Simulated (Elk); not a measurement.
**How TlBr absorbs and reflects light**

Wanted: where TlBr starts to absorb, how strongly, and its refractive index.

Method: DFT, LDA, all-electron APW+lo, Dirac cores, scalar-relativistic bands, independent-particle optical response without local fields, in Elk 11.2.3 (patched build).

## Step 1: The starting structure

It takes space group Pm-3m (No. 221, cubic). The conventional cell has a = 3.980 Å, b = 3.980 Å, c = 3.980 Å, α = 90.00°, β = 90.00°, γ = 90.00°. Tl has 8 Br at 3.45 Å nearest. Nearest to Br lie 8 Tl at 3.45 Å. Farther neighbours and most contacts between anions are not listed.

As a file:

```cif
data_structure
_symmetry_space_group_name_H-M 'Pm-3m'
_symmetry_Int_Tables_number 221
_cell_length_a 3.9800
_cell_length_b 3.9800
_cell_length_c 3.9800
_cell_angle_alpha 90.000
_cell_angle_beta 90.000
_cell_angle_gamma 90.000
_cell_volume 63.04
loop_
_atom_site_label
_atom_site_type_symbol
_atom_site_symmetry_multiplicity
_atom_site_Wyckoff_symbol
_atom_site_fract_x
_atom_site_fract_y
_atom_site_fract_z
_atom_site_occupancy
Tl1 Tl 1 a 0.00000 0.00000 0.00000 1
Br1 Br 1 b 0.50000 0.50000 0.50000 1
```

## Step 2: Independent particles

With the density converged, the vertical transitions are summed over the zone.

elk.in

```
tasks
  121

optcomp
  1 1

xctype
  3

nempty
  12

lorbcnd
  .true.

rgkmax
  7.0

swidth
  0.0055124

wplot
  400 100 0
  0.0 0.58799

sppath
  './'

avec
  7.521109976011 0.000000000000 0.000000000000
  0.000000000000 7.521109976011 0.000000000000
  0.000000000000 0.000000000000 7.521109976011

atoms
  2
  'Tl.in'
  1
  0.000000000000 0.000000000000 0.000000000000   0.000 0.000 0.000
  'Br.in'
  1
  0.500000000000 0.500000000000 0.500000000000   0.000 0.000 0.000

ngridk
  8 8 8
```

Command:

```console
$ OMP_NUM_THREADS=4 elk
```

Log:

```text
┌─────────────────────────────────┐
│ Elk code version 11.2.3 started │
└─────────────────────────────────┘

┌────────────────────┐
│ Current task : 121 │
└────────────────────┘

Info(dielectric):
 dielectric tensor written to EPSILON_ij.OUT
 optical conductivity written to SIGMA_ij.OUT
 for components
  i = 1, j = 1

┌──────────────────┐
│ Elk code stopped │
└──────────────────┘
```

The job ended after 1.1 s (4 threads of Arm Neoverse V1, shared host; peak memory 0.03 GiB; 4.5 s of CPU time).

Numbers from this step:

| Quantity | Value |
| --- | --- |
| electronic dielectric constant ε∞, mean over x, y and z (by symmetry where fewer were run) | 6.953 |
| main peak of Im epsilon, first axis | 4.699 eV |

Values under the direct gap are tails of Lorentzian lines. Im ε, E ∥ x against photon energy; read off at these points:

photon energy (eV), Im ε, E ∥ x and a bar:
```
     0.00        0.0 
     0.50        0.1 
     1.00        0.1 
     1.50        0.5 #
     2.00        0.6 #
     2.50        2.4 ######
     3.00        5.1 ############
     3.50        4.9 ###########
     4.00        9.3 ######################
     4.50       11.3 ###########################
     4.68       12.8 ##############################
     5.00        8.9 #####################
     5.50        7.4 #################
     6.00        4.9 ############
     6.50        4.2 ##########
     7.00        3.8 #########
     7.50        2.7 ######
     8.00        1.9 #####
     8.32        3.4 ########
     8.50        3.0 #######
     9.00        3.0 #######
     9.50        2.9 #######
    10.00        2.2 #####
    10.50        1.3 ###
    11.00        1.5 ###
    11.50        1.4 ###
    12.00        1.5 ####
    12.50        1.4 ###
    13.00        1.6 ####
    13.50        1.7 ####
    14.00        1.1 ###
    14.50        1.3 ###
    15.00        1.1 ###
    15.50        1.2 ###
```

Re ε, E ∥ x against photon energy:

```
photon energy (eV)  Re ε, E ∥ x
               0.0         6.95
               0.5         7.04
               1.0         7.33
               1.5         8.02
               2.0         8.28
               2.5         9.33
               3.0         9.03
               3.5         8.53
               4.0         11.4
               4.5         5.27
               5.0        0.733
               5.5        -2.05
               6.0       -0.783
               6.5       -0.807
               7.0        -1.26
               7.5        -1.13
               8.0        0.762
               8.5        0.159
               9.0       -0.206
               9.5       -0.767
              10.0       -0.392
              10.5       -0.615
              11.0        0.186
              11.5        0.248
              12.0        0.189
              12.5        0.376
              13.0        0.632
              13.5      -0.0339
              14.0       -0.101
              14.5        0.151
              15.0        0.159
              15.5       0.0813
```

Table of refractive index n and extinction k by photon energy:

| photon energy (eV) | n | k |
| --- | --- | --- |
| 0.0 | 2.64 | 0 |
| 0.5 | 2.65 | 0.0101 |
| 1.0 | 2.71 | 0.0253 |
| 1.5 | 2.83 | 0.0955 |
| 2.0 | 2.88 | 0.103 |
| 2.5 | 3.08 | 0.387 |
| 3.0 | 3.11 | 0.815 |
| 3.5 | 3.03 | 0.807 |
| 4.0 | 3.61 | 1.29 |
| 4.5 | 2.98 | 1.90 |
| 5.0 | 2.20 | 2.03 |
| 5.5 | 1.68 | 2.21 |
| 6.0 | 1.45 | 1.70 |
| 6.5 | 1.31 | 1.59 |
| 7.0 | 1.17 | 1.62 |
| 7.5 | 0.952 | 1.43 |
| 8.0 | 1.19 | 0.811 |
| 8.5 | 1.26 | 1.19 |
| 9.0 | 1.19 | 1.27 |
| 9.5 | 1.05 | 1.37 |
| 10.0 | 0.965 | 1.15 |
| 10.5 | 0.646 | 1.02 |
| 11.0 | 0.912 | 0.803 |
| 11.5 | 0.923 | 0.776 |
| 12.0 | 0.921 | 0.812 |
| 12.5 | 0.954 | 0.732 |
| 13.0 | 1.09 | 0.739 |
| 13.5 | 0.916 | 0.935 |
| 14.0 | 0.725 | 0.792 |
| 14.5 | 0.865 | 0.773 |
| 15.0 | 0.790 | 0.682 |
| 15.5 | 0.798 | 0.746 |

The reflectivity at normal incidence, E ∥ x has structure finer than the step of the table below, so its rows give means over 0.5 eV, whole bins alone (the curve runs from 0 to 16.0 eV). Peaks (eV: height): 4.80: 44.0, 5.44: 45.0, 6.88: 37.4, 9.56: 31.8, 10.32: 34.0, 13.88: 21.6, 14.72: 18.1.

The reflectivity at normal incidence, E ∥ x by photon energy; means over each step:

```csv
photon energy (eV),"reflectivity at normal incidence, E ∥ x (%)"
0.5,20.5
1.0,21.3
1.5,22.6
2.0,23.7
2.5,26.7
3.0,29.0
3.5,28.8
4.0,36.2
4.5,40.0
5.0,40.4
5.5,42.8
6.0,36.4
6.5,33.5
7.0,35.8
7.5,32.9
8.0,16.4
8.5,22.7
9.0,24.4
9.5,28.9
10.0,28.0
10.5,29.6
11.0,14.7
11.5,14.0
12.0,14.9
12.5,12.0
13.0,12.3
13.5,18.9
14.0,18.5
14.5,15.4
15.0,14.8
15.5,15.5
```

The loss function −Im 1/ε at q → 0, E ∥ x has structure finer than the step of the table below, so its rows give means over 0.5 eV, whole bins alone (the curve runs from 0 to 16.0 eV). Peaks (eV: height): 7.84: 0.601, 10.76: 1.00, 12.20: 0.759, 14.12: 0.908, 14.88: 0.944.

Values under the direct gap are tails of Lorentzian lines. Table of loss function −Im 1/ε at q → 0, E ∥ x by energy loss; means over each step:

energy loss (eV), loss function −Im 1/ε at q → 0, E ∥ x and a bar:
```
      0.5       0.00 
      1.0       0.00 
      1.5       0.01 
      2.0       0.01 
      2.5       0.02 #
      3.0       0.04 #
      3.5       0.05 ##
      4.0       0.05 #
      4.5       0.07 ##
      5.0       0.10 ###
      5.5       0.13 ####
      6.0       0.19 ######
      6.5       0.22 #######
      7.0       0.24 ########
      7.5       0.35 ############
      8.0       0.45 ###############
      8.5       0.32 ###########
      9.0       0.34 ############
      9.5       0.35 ############
     10.0       0.44 ###############
     10.5       0.67 #######################
     11.0       0.75 #########################
     11.5       0.67 #######################
     12.0       0.69 #######################
     12.5       0.69 #######################
     13.0       0.56 ###################
     13.5       0.59 ####################
     14.0       0.82 ############################
     14.5       0.78 ##########################
     15.0       0.89 ##############################
     15.5       0.82 ############################
```

Optical constants at common wavelengths, from n + ik = √ε:

```
wavelength (nm)     n      k  R (%)     1/α
           1064  2.74  0.034   21.6  2.5 µm
            633  2.86  0.103   23.2  491 nm
            450  3.21  0.391   28.2   92 nm
            405  3.04  0.752   28.0   43 nm
            308  3.59  1.369   37.4   18 nm
            248  2.20  2.030   38.7  9.7 nm
            193  1.32  1.655   35.0  9.3 nm
```

Below the direct gap, k and the depth come from the tails of the Lorentzian lines, not from transitions.

## Step 3: Outcome

```
electronic dielectric constant ε∞, mean over x, y and z (by symmetry where fewer were run) (independent particles) : 6.95
main peak of Im epsilon, first axis                                                                                : 4.70 eV
```

What this shows: At this level (LDA, independent particles) TlBr has ε∞ = 6.95 and n = 2.68 at 1550 nm, and Im ε peaks at 4.7 eV. Distinct maxima of Im ε, read by a parabola through the highest points, lie at 3.33 eV (5.2), 4.26 eV (12), 4.70 eV (13) and 5.30 eV (9.7). Excitons and phonon-assisted transitions are missing, and so are local fields; LDA gaps are as a rule too small, which pulls the onset down and ε∞ up, while the missing spin-orbit coupling works the other way with such heavy atoms. Spin-orbit coupling is left out although heavy atoms are present. The sum runs over mesh points, so small or evenly spaced maxima can still be ripples of the mesh.

[Machine, clock and banner lines and Python warnings are left out of the logs.]

[Logs are printed without paths, hosts, clocks, repeated set-up lines and the standing remarks that a program may print on its own settings, such as how far it seeks lower states.]

[Hosts, paths, dates, database ids (printed as entryN), source tags and the programs' standing remarks are cut or masked in the printed files.]
